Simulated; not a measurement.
**A Hubbard U under G0W0: InP (F-43m)**

Aim: G0W0 for InP (F-43m) as the U on In d of the start is raised.

Main program and level: unnamed code; G0W0 on a series of starts, plane waves, PAW.

## 1. The structure

Symmetry: F-43m, No. 216, cubic system. Conventional cell: a = 5.869 Å, b = 5.869 Å, c = 5.869 Å, α = 90.00°, β = 90.00°, γ = 90.00°. In has 4 P at 2.54 Å nearest. Nearest to P lie 4 In at 2.54 Å. Farther neighbours are not listed.

As a file:

```cif
data_structure
_symmetry_space_group_name_H-M 'P 1'
_symmetry_Int_Tables_number 1
_cell_length_a 4.1498
_cell_length_b 4.1498
_cell_length_c 4.1498
_cell_angle_alpha 60.000
_cell_angle_beta 60.000
_cell_angle_gamma 60.000
_cell_volume 50.53
loop_
_atom_site_label
_atom_site_type_symbol
_atom_site_fract_x
_atom_site_fract_y
_atom_site_fract_z
_atom_site_occupancy
In1 In 0.00000 0.00000 0.00000 1
P2 P 0.25000 0.25000 0.25000 1
```

The cell and positions come from the Crystallography Open Database and are kept as given unless a step says otherwise.

## 2. Start PBE

Now the one-shot GW correction: screening in the RPA, then the self-energy of the levels asked for. This step takes PAW set soft_1 files.

This step: G0W0 on PBE, plane waves, PAW; PAW set soft_1.

Contents of input.yaml:

```yaml
crystal:
  lattice:
    - [0.0, 2.93435, 2.93435]
    - [2.93435, 0.0, 2.93435]
    - [2.93435, 2.93435, 0.0]
  atoms:
    - { symbol: In, position: [0.0, 0.0, 0.0] }
    - { symbol: P, position: [0.25, 0.25, 0.25] }
kpoints:
  mp_grid: { grid: [6, 6, 6] }
hamiltonian:
  xc: pbe
  pseudopotentials: { kind: paw, paw: { folder: soft_1 } }
scf:
  occupations: { method: fixed }
gw:
  n_empty_bands: 210
  ecut_chi: 150.0
  qp_bands: [v2, c2]
  qp_kpoints: band_edges
  screening: { model: contour_deformation }
```

Launch:

```bash
$ dft run input.yaml --threads 3 --pin off --max-ram 92160MiB --backend cuda --events-out ev --progress --plain --runs-dir out --devices 1 --max-vram 13GiB
```

Numbers of over 12 decimals in the logs are rounded to 6 here.

Log:

```text
GPUs: using 1 of 1 available (devices: 1).
Engine: dft, x86_64-unknown-linux-gnu
Pseudopotentials: kind: paw
Pseudopotential: In, paw, valence charge 13, recommended cutoff 420 eV (normal), soft_1/In.paw
Pseudopotential: P, paw, valence charge 5, recommended cutoff 420 eV (normal), soft_1/P.paw
Functional definition: PBE
  parameter kappa = 0.804
  parameter beta = 0.066725
  exchange = pbe_x(kappa = kappa, mu = beta*pi^2/3)
  correlation = pbe_c(beta = beta)
device memory: the entry about to start is reckoned to put 0.5 GiB on a device that reports 60.6 GiB free (of which the cap on the GPU budget leaves the run 13.0 GiB)
GPU FFT provider: cuFFT
GPU libraries: cuBLAS 13.8.2, cuFFT 12.4.0, cuSOLVER 12.3.4
Crystal: 2 atoms, lattice volume = 50.532 Å³
Basis set: ecut = 420 eV, 965 PW (Γ)
Bands: 13, of which v1, the nominal top of the filled ones, is band 9 counted from 1 (8 counted from 0)
Symmetry: 24 space group operations
Space group: F-43m (ITA 216), of the structure as read, at distance tolerance 3.7e-5 Å
k-points: 16 of 216 (time reversal used)
Non-local potential: In, projectors of the file, l = 0: 2, l = 1: 2, l = 2: 2, l = 3: 1
Non-local potential: P, projectors of the file, l = 0: 2, l = 1: 2, l = 2: 1
PAW form: soft (Blöchl's): semilocal exchange-correlation on the pseudo side does not see the compensation charge
PAW one-centre angular grid: In, 590 points (default); XC on 64 Gauss nodes
PAW one-centre angular grid: P, 110 points (default); XC on 64 Gauss nodes
Initial density: superposition of atomic densities (chi_scale 0.1, normalization cell, long waves kept (reshape's long-wave potential 0.00 eV rms))
Initial wavefunctions: pseudopotential atomic-orbital guess
GPU buffer pool allocated for 27000 grid points (all kernels)
GPU transforms: local potential and band sums: pruned to the plane-wave sphere, on 27×27×27
Functional: x = pbe(κ = 0.804, μ = 0.219515), c = pbe(β = 0.066725)
SCF iter   1: F=—  HF=-6354.269611 eV  |F-HF|=—  |Δ(HF+E_count)|=         —  Δρ=3.47e-2  dr2=8.92e-1  ethr=3.10e-3  ⟨swp⟩=5.1  Hψ=1106  notcnv=0  defer=26
preconditioner: auto → none  [insulator: Δε(μ)=0.973 eV  Ē_g=14.483 eV  n_scr=14 (ndim 8)  ℏωp=22.2 eV  f_vac=0.000  ε∞_Penn≈3.3]
SCF iter   2: F=—  HF=-6354.051604 eV  |F-HF|=—  |Δ(HF+E_count)|=   2.18e-1  Δρ=1.62e-2  dr2=9.45e-2  ethr=3.10e-3  ⟨swp⟩=3.2  Hψ=462  notcnv=0  defer=26
SCF iter   3: F=—  HF=-6354.041831 eV  |F-HF|=—  |Δ(HF+E_count)|=   9.77e-3  Δρ=6.44e-3  dr2=1.48e-2  ethr=5.25e-4  ⟨swp⟩=2.9  Hψ=378  notcnv=0  defer=26
SCF iter   4: F=—  HF=-6354.042196 eV  |F-HF|=—  |Δ(HF+E_count)|=   3.65e-4  Δρ=8.91e-4  dr2=2.48e-4  ethr=8.22e-5  ⟨swp⟩=3.4  Hψ=383  notcnv=0  defer=28
SCF iter   5: F=—  HF=-6354.042179 eV  |F-HF|=—  |Δ(HF+E_count)|=   1.71e-5  Δρ=2.06e-4  dr2=1.05e-5  ethr=1.38e-6  ⟨swp⟩=2.0  Hψ=385  notcnv=0  defer=29
SCF iter   6: F=-6354.042192 eV  HF=-6354.042192 eV  |F-HF|=1.57e-7  |Δ(HF+E_count)|=   1.28e-5  Δρ=1.35e-5  dr2=9.32e-8  ethr=5.56e-10  ⟨swp⟩=5.6  Hψ=1257  notcnv=0
SCF 1 converged in 6 iterations: F = -6354.042192 eV  dr2 = 9.32e-8
[...]
device memory: the entry about to start is reckoned to put 0.5 GiB on a device that reports 60.5 GiB free (of which the cap on the GPU budget leaves the run 13.0 GiB)
NSCF: frozen V_eff on 16 k-points, pencils in batches of 32, up to order 52
[...]
device memory: the entry about to start is reckoned to put 3.7 GiB on a device that reports 60.2 GiB free (of which the cap on the GPU budget leaves the run 13.0 GiB)
NSCF: frozen V_eff on 16 k-points
G₀W₀ screening: q 1/16
[... further progress lines ...]
device memory: the entry about to start is reckoned to put 0.3 GiB on a device that reports 60.7 GiB free (of which the cap on the GPU budget leaves the run 13.0 GiB)
NSCF: frozen V_eff on 1 k-points
device memory: the entry about to start is reckoned to put 0.3 GiB on a device that reports 60.7 GiB free (of which the cap on the GPU budget leaves the run 13.0 GiB)
NSCF: frozen V_eff on 1 k-points
SCF converged after 6 iterations
Free energy (F): -6354.042192 eV
Harris-Foulkes:  -6354.042192 eV  (|F-HF|=1.57e-7)
Internal energy: -6354.042192 eV  (E = F + TS)
E sigma→0 (E₀):  -6354.042192 eV
Fermi energy:    6.986248 eV
--- Per-component energies (eV) ---
  E_band       = -52.157369
  E_kinetic    = 287.796092
  E_local      = -1333.541299  (includes V_loc(G=0)·N_el)
  E_nonlocal   = 359.651049
  E_hartree    = 535.164452
  E_xc         = -215.479246
  E_vxc        = -149.999313  (∫ρ·V_xc dr)
  E_paw        = -4768.526726  (= ΣΔE_a)
  E_vpaw       = -286.387598  (= ΣTr[D̂ρ^β])
  E_aug_tail   = 0.000148  (compensation charges beyond the density's cutoff)
  E_ewald      = -1219.106662
  E_smearing   = -0.000000  (= −TS)
  E_closure    = -0.000000  (closes the sum)
  Σ components = -6354.042192   (vs F -6354.042192, Δ=0.00e0)
--- Band table (eV; the first three rows and the last of 16) ---
  k-point 0: bands = [... 5 lower, -4.5043, 6.9862, 6.9862, 6.9862, 7.6763, 11.0711, 11.0711, 11.0711]
  k-point 1: bands = [... 5 lower, -4.1929, 4.8066, 6.6837, 6.6837, 8.7735, 11.4712, 11.5079, 11.5079]
  k-point 2: bands = [... 5 lower, -3.3898, 2.4353, 6.2141, 6.2141, 8.6311, 11.8474, 11.8474, 13.2424]
  k-point 15: bands = [... 5 lower, -2.0846, 1.3608, 4.1951, 4.2198, 10.2669, 10.6003, 13.7632, 14.0494]
--- G₀W₀: contour deformation, 7 samples at zero and on the imaginary axis and 2 off it, 216 q-points, 210 empty bands' worth ---
  eigenvalues of the whole cell's RPA ε∞ on this k-mesh (on a slab, of 1 + 4πα/V) = 20.6361, 20.6361, 20.6361; static W/v taken at q = 0 is 0.048459
  bands read: the sum over 219 bands ends inside a degenerate multiplet in 1 slot, whose members it reads at an even weight; the widest, k=12: bands 219 to 220 (counted from 1) at 1/2 each
  gw.qp_kpoints: band_edges: 9 of 16 stored k-points solved, in 1 pass; an edge of the gap read off the rows below is read off those points alone
    valence top: of the k-points left out ik 7 came nearest to being solved in a further pass, in band 9 (counted from 1, as in the quasiparticle table): it holds the edge there only if its correction is more favourable than any solved in that band by at least 1.007 eV; those differ by 0.090 eV
    conduction bottom: of the k-points left out ik 10 came nearest to being solved in a further pass, in band 10 (counted from 1, as in the quasiparticle table): it holds the edge there only if its correction is more favourable than any solved in that band by at least 1.407 eV; those differ by 0.239 eV
    ik  band        ε_KS         Σx   Σc(E_QP)       V_xc       Z   E_QP_lin       E_QP  E_QP is
     0     8      6.9862   -16.6645     1.1057   -15.0695  0.7352     6.4781     6.4969  root
     0     9      6.9862   -16.6645     1.1057   -15.0695  0.7352     6.4781     6.4969  root
     0    10      7.6763   -10.3303    -3.7313   -14.0695  0.7581     7.6843     7.6843  root
     0    11     11.0711    -7.1192    -4.3556   -11.5568  0.7474    11.1534    11.1532  root
     1     8      6.6837   -16.4055     1.2087   -14.6925  0.7342     6.1583     6.1793  root
     1     9      6.6837   -16.4055     1.2087   -14.6925  0.7342     6.1583     6.1793  root
     1    10      8.7735    -9.6107    -3.8491   -13.4834  0.7528     8.7970     8.7970  root
     1    11     11.4712    -7.6119    -4.4804   -12.1269  0.7369    11.5059    11.5058  root
     2     8      6.2141   -16.1795     1.4178   -14.2330  0.7311     5.6600     5.6853  root
     2     9      6.2141   -16.1795     1.4178   -14.2330  0.7311     5.6600     5.6853  root
     2    10      8.6311    -8.9317    -3.9209   -12.8773  0.7584     8.6559     8.6559  root
     2    11     11.8474    -6.9125    -4.5996   -11.5866  0.7354    11.9221    11.9219  root
     3     8      6.0199   -16.1127     1.5084   -14.0662  0.7296     5.4546     5.4817  root
     3     9      6.0199   -16.1127     1.5084   -14.0662  0.7296     5.4546     5.4817  root
[...]
9    11      9.8346    -7.7751    -4.1775   -11.9558  0.7505     9.8378     9.8378  root
    12     8      4.6780   -15.4801     2.0799   -12.8206  0.7134     4.0594     4.0984  root
    12     9      4.6780   -15.4801     2.0799   -12.8206  0.7134     4.0594     4.0984  root
    12    10      8.7534    -6.5485    -3.6907   -10.0980  0.7684     8.6129     8.6121  root
    12    11      9.2533    -7.8611    -3.9890   -11.8422  0.7575     9.2455     9.2455  root
```

Elapsed: 15 s, on 1 × NVIDIA H100 80GB HBM3 (shared by 6 runs) with 3 threads of AMD EPYC 7R13 (Zen 3), shared host; peak memory 1.2 GiB; 21 s of CPU time.

In the SCF lines HF is the Harris–Foulkes energy and dr2 the Hartree energy of the density residual, in eV; the loop may stop once dr2 is under the threshold and the program's other checks hold. Hψ counts applications of the Hamiltonian.

Numbers from this step:

- bands summed: 219
- RPA ε∞ on this mesh (eigenvalues): 20.64, 20.64, 20.64
- plane waves in the screening matrix: 181
- q-points in the mesh: 216
- G0W0 gap on the mesh: 1.187 eV
- k of the valence top: 0, 0, 0
- k of the conduction bottom: 0, 0, 0
- starting gap on the mesh: 0.6901 eV
- Z at the valence top: 0.7352
- Z at the conduction bottom: 0.7581
- least direct G0W0 gap on the computed points: 1.187 eV

The gap on the mesh goes from 0.69 eV to 1.19 eV, a correction of +0.50 eV. Between the two edge states, bare exchange in place of the xc potential would open the gap by 5.33 eV, and correlation takes back 4.84 eV.

## 3. Start PBE+U(In-d,2)

A Hubbard term shifts the chosen shell in the start, and with it the screening and the orbitals.

This step: G0W0 on PBE+U, plane waves, PAW; PAW set soft_1.

Edit input.yaml of step 2 so:

```diff
@@ -12,2 +12,5 @@
   xc: pbe
+  hubbard:
+    projectors: ortho-atomic
+    sites: [{ species: In, l: d, u_eff: 2.0 }]
   pseudopotentials: { kind: paw, paw: { folder: soft_1 } }
```

Log:

```text
GPUs: using 1 of 1 available (devices: 1).
[...]
GPU FFT provider: cuFFT
GPU libraries: cuBLAS 13.8.2, cuFFT 12.4.0, cuSOLVER 12.3.4
Crystal: 2 atoms, lattice volume = 50.532 Å³
Basis set: ecut = 420 eV, 965 PW (Γ)
Bands: 13, of which v1, the nominal top of the filled ones, is band 9 counted from 1 (8 counted from 0)
Symmetry: 24 space group operations
[...]
k-points: 16 of 216 (time reversal used)
[...]
GPU buffer pool allocated for 27000 grid points (all kernels)
[...]
SCF iter   1: F=—  HF=-6354.250132 eV  |F-HF|=—  |Δ(HF+E_count)|=         —  Δρ=3.49e-2  dr2=8.87e-1  ethr=3.10e-3  ⟨swp⟩=5.0  Hψ=1128  notcnv=0  defer=26
[...]
SCF iter   7: F=-6354.021966 eV  HF=-6354.021966 eV  |F-HF|=4.30e-9  |Δ(HF+E_count)|=   5.60e-9  Δρ=3.21e-6  dr2=3.53e-9  ethr=5.56e-10  ⟨swp⟩=6.2  Hψ=1008  notcnv=0
SCF 1 converged in 7 iterations: F = -6354.021966 eV  dr2 = 3.53e-9
[...]
Occupation matrices written to <dir>
[...]
0     8      6.9705   -16.5704     1.0926   -14.9976  0.7362     6.4740     6.4904  root
     0     9      6.9705   -16.5704     1.0926   -14.9976  0.7362     6.4740     6.4904  root
     0    10      7.6803   -10.3213    -3.7300   -14.0631  0.7593     7.6921     7.6921  root
     0    11     11.0737    -7.1115    -4.3538   -11.5516  0.7487    11.1604    11.1600  root
     1     8      6.6700   -16.3233     1.1962   -14.6302  0.7351     6.1546     6.1732  root
     1     9      6.6700   -16.3233     1.1962   -14.6302  0.7351     6.1546     6.1732  root
     1    10      8.7759    -9.6008    -3.8491   -13.4782  0.7540     8.8042     8.8042  root
     1    11     11.4715    -7.5921    -4.4796   -12.1115  0.7381    11.5113    11.5112  root
[...]
12     8      4.6760   -15.4584     2.0703   -12.8056  0.7145     4.0571     4.0935  root
    12     9      4.6760   -15.4584     2.0703   -12.8056  0.7145     4.0571     4.0935  root
    12    10      8.7506    -6.5045    -3.6918   -10.0599  0.7697     8.6149     8.6142  root
    12    11      9.2528    -7.8276    -3.9892   -11.8148  0.7587     9.2508     9.2508  root
[key lines of the parts left out:]
SCF converged after 7 iterations
Free energy (F): -6354.021966 eV
Fermi energy:    6.970537 eV
```

The job ended after 33 s (1 × NVIDIA H100 80GB HBM3 (shared by 6 runs) with 3 threads; peak memory 1.2 GiB).

Numbers from this step:

| Quantity | Value |
| --- | --- |
| bands summed | 219 |
| RPA ε∞ on this mesh (eigenvalues) | 19.82, 19.82, 19.82 |
| plane waves in the screening matrix | 181 |
| q-points in the mesh | 216 |
| G0W0 gap on the mesh | 1.202 eV |
| k of the valence top | 0, 0, 0 |
| k of the conduction bottom | 0, 0, 0 |
| starting gap on the mesh | 0.7097 eV |
| Z at the valence top | 0.7362 |
| Z at the conduction bottom | 0.7593 |
| least direct G0W0 gap on the computed points | 1.202 eV |

Against the run with 6×6×6 mesh, 210 empty bands, screening to 150 eV, PAW set soft_1 files on PBE, the gap moves by +0.014 eV.

## 4. Start PBE+U(In-d,3)

Edit input.yaml of step 3 so:

```diff
@@ -14,3 +14,3 @@
     projectors: ortho-atomic
-    sites: [{ species: In, l: d, u_eff: 2.0 }]
+    sites: [{ species: In, l: d, u_eff: 3.0 }]
   pseudopotentials: { kind: paw, paw: { folder: soft_1 } }
```

Log:

```text
GPUs: using 1 of 1 available (devices: 1).
[...]
GPU FFT provider: cuFFT
GPU libraries: cuBLAS 13.8.2, cuFFT 12.4.0, cuSOLVER 12.3.4
Crystal: 2 atoms, lattice volume = 50.532 Å³
Basis set: ecut = 420 eV, 965 PW (Γ)
Bands: 13, of which v1, the nominal top of the filled ones, is band 9 counted from 1 (8 counted from 0)
Symmetry: 24 space group operations
[...]
k-points: 16 of 216 (time reversal used)
[...]
1    11     11.4716    -7.5830    -4.4792   -12.1044  0.7386    11.5137    11.5136  root
[...]
12     8      4.6751   -15.4491     2.0662   -12.7990  0.7150     4.0559     4.0912  root
    12     9      4.6751   -15.4491     2.0662   -12.7990  0.7150     4.0559     4.0912  root
    12    10      8.7492    -6.4845    -3.6921   -10.0425  0.7702     8.6156     8.6149  root
    12    11      9.2524    -7.8123    -3.9892   -11.8023  0.7592     9.2532     9.2532  root
[key lines of the parts left out:]
SCF converged after 7 iterations
Free energy (F): -6354.012510 eV
Fermi energy:    6.963362 eV
```

Run time: 16 s. Hardware: 1 × NVIDIA H100 80GB HBM3 (shared by 6 runs) with 3 threads; peak memory 1.2 GiB; 25 s of CPU time.

Numbers from this step:

```
bands summed                                 : 219
RPA ε∞ on this mesh (eigenvalues)            : 19.48, 19.48, 19.48
plane waves in the screening matrix          : 181
G0W0 gap on the mesh                         : 1.209 eV
k of the valence top                         : 0, 0, 0
k of the conduction bottom                   : 0, 0, 0
starting gap on the mesh                     : 0.7186 eV
least direct G0W0 gap on the computed points : 1.209 eV
```

Against the run with 6×6×6 mesh, 210 empty bands, screening to 150 eV, PAW set soft_1 files on PBE+U(In-d,2), the gap moves by +0.007 eV.

## 5. Start PBE+U(In-d,8)

Edit input.yaml of step 4 so:

```diff
@@ -14,3 +14,3 @@
     projectors: ortho-atomic
-    sites: [{ species: In, l: d, u_eff: 3.0 }]
+    sites: [{ species: In, l: d, u_eff: 8.0 }]
   pseudopotentials: { kind: paw, paw: { folder: soft_1 } }
```

Log:

```text
GPUs: using 1 of 1 available (devices: 1).
[...]
GPU FFT provider: cuFFT
GPU libraries: cuBLAS 13.8.2, cuFFT 12.4.0, cuSOLVER 12.3.4
Crystal: 2 atoms, lattice volume = 50.532 Å³
Basis set: ecut = 420 eV, 965 PW (Γ)
Bands: 13, of which v1, the nominal top of the filled ones, is band 9 counted from 1 (8 counted from 0)
Symmetry: 24 space group operations
[...]
k-points: 16 of 216 (time reversal used)
[...]
1    11     11.4717    -7.5443    -4.4770   -12.0736  0.7407    11.5240    11.5238  root
[...]
12     8      4.6717   -15.4138     2.0508   -12.7727  0.7170     4.0500     4.0813  root
    12     9      4.6717   -15.4138     2.0508   -12.7727  0.7170     4.0500     4.0813  root
    12    10      8.7429    -6.4004    -3.6929    -9.9679  0.7725     8.6181     8.6175  root
    12    11      9.2508    -7.7478    -3.9879   -11.7481  0.7614     9.2633     9.2632  root
[key lines of the parts left out:]
SCF converged after 7 iterations
Free energy (F): -6353.970748 eV
Fermi energy:    6.933213 eV
```

Run time: 17 s. Hardware: 1 × NVIDIA H100 80GB HBM3 (shared by 6 runs) with 3 threads; peak memory 1.2 GiB.

This step gave:

```yaml
bands_summed: 219
rpa_eps_infinity_on_this_mesh_eigenvalues: 18.18, 18.18, 18.18
plane_waves_in_the_screening_matrix: 181
g0w0_gap_on_the_mesh: 1.243 eV
k_of_the_valence_top: 0, 0, 0
k_of_the_conduction_bottom: 0, 0, 0
starting_gap_on_the_mesh: 0.7563 eV
least_direct_g0w0_gap_on_the_computed_points: 1.243 eV
```

Against the run with 6×6×6 mesh, 210 empty bands, screening to 150 eV, PAW set soft_1 files on PBE+U(In-d,3), the gap moves by +0.03 eV, while the start moved by +0.04 eV.

## 6. The series

All with 6×6×6 mesh, 210 empty bands, screening to 150 eV, PAW set soft_1 files. Times are wall times on 1 × NVIDIA H100 80GB HBM3 (shared by 6 runs) with 3 threads of AMD EPYC 7R13 (Zen 3), shared host, good to a factor of about two.

```csv
U on In d (eV),starting gap (eV),G0W0 gap (eV),shift (eV),mean RPA ε∞,time
0,0.69,1.19,+0.50,20.64,15 s
2,0.71,1.20,+0.49,19.82,33 s
3,0.72,1.21,+0.49,19.48,16 s
8,0.76,1.24,+0.49,18.18,17 s
```

## 7. Summary of results

| Property | Result |
| --- | --- |
| PBE | start 0.69 eV, G0W0 1.19 eV |
| PBE+U(In-d,2) | start 0.71 eV, G0W0 1.20 eV |
| PBE+U(In-d,3) | start 0.72 eV, G0W0 1.21 eV |
| PBE+U(In-d,8) | start 0.76 eV, G0W0 1.24 eV |
| known limits | not at the basis limit; no spin-orbit coupling; coarse k mesh |

In words: From 0 to 8 eV the starting gap changes by +0.07 eV and the G0W0 gap by +0.06 eV, while the mean ε∞ goes from 20.64 to 18.18. The correction stays positive over the whole series, so no start here reproduces itself. Bands and cutoff are finite, so the gap is not at the basis limit. The miss can reach some tenths of an eV and take either sign; the mesh is an error of its own. The 6×6×6 mesh is coarse for this cell (its supercell is 25 Å along the shortest edge). The RPA ε∞ on it, from the PBE start, is 20.64; such meshes misread the long-range screening, most where the gap is narrow. The many-body steps are scalar-relativistic: spin-orbit coupling is not in them.

[Paths, hosts, dates, memory and timing lines, banners, echoed tables and standing remarks are left out of the program output.]

[Logs are printed without paths, hosts, clocks, repeated set-up lines and the standing remarks that a program may print on its own settings, such as how far it seeks lower states.]

[Runs of the session that timed out or met a known fault of the program may be left out.]

[Cells called generated may have been cut or substituted from an entry of the Crystallography Open Database or the Materials Project.]

[Hosts, paths, dates, database ids (printed as entryN), source tags and the programs' standing remarks are cut or masked in the printed files.]
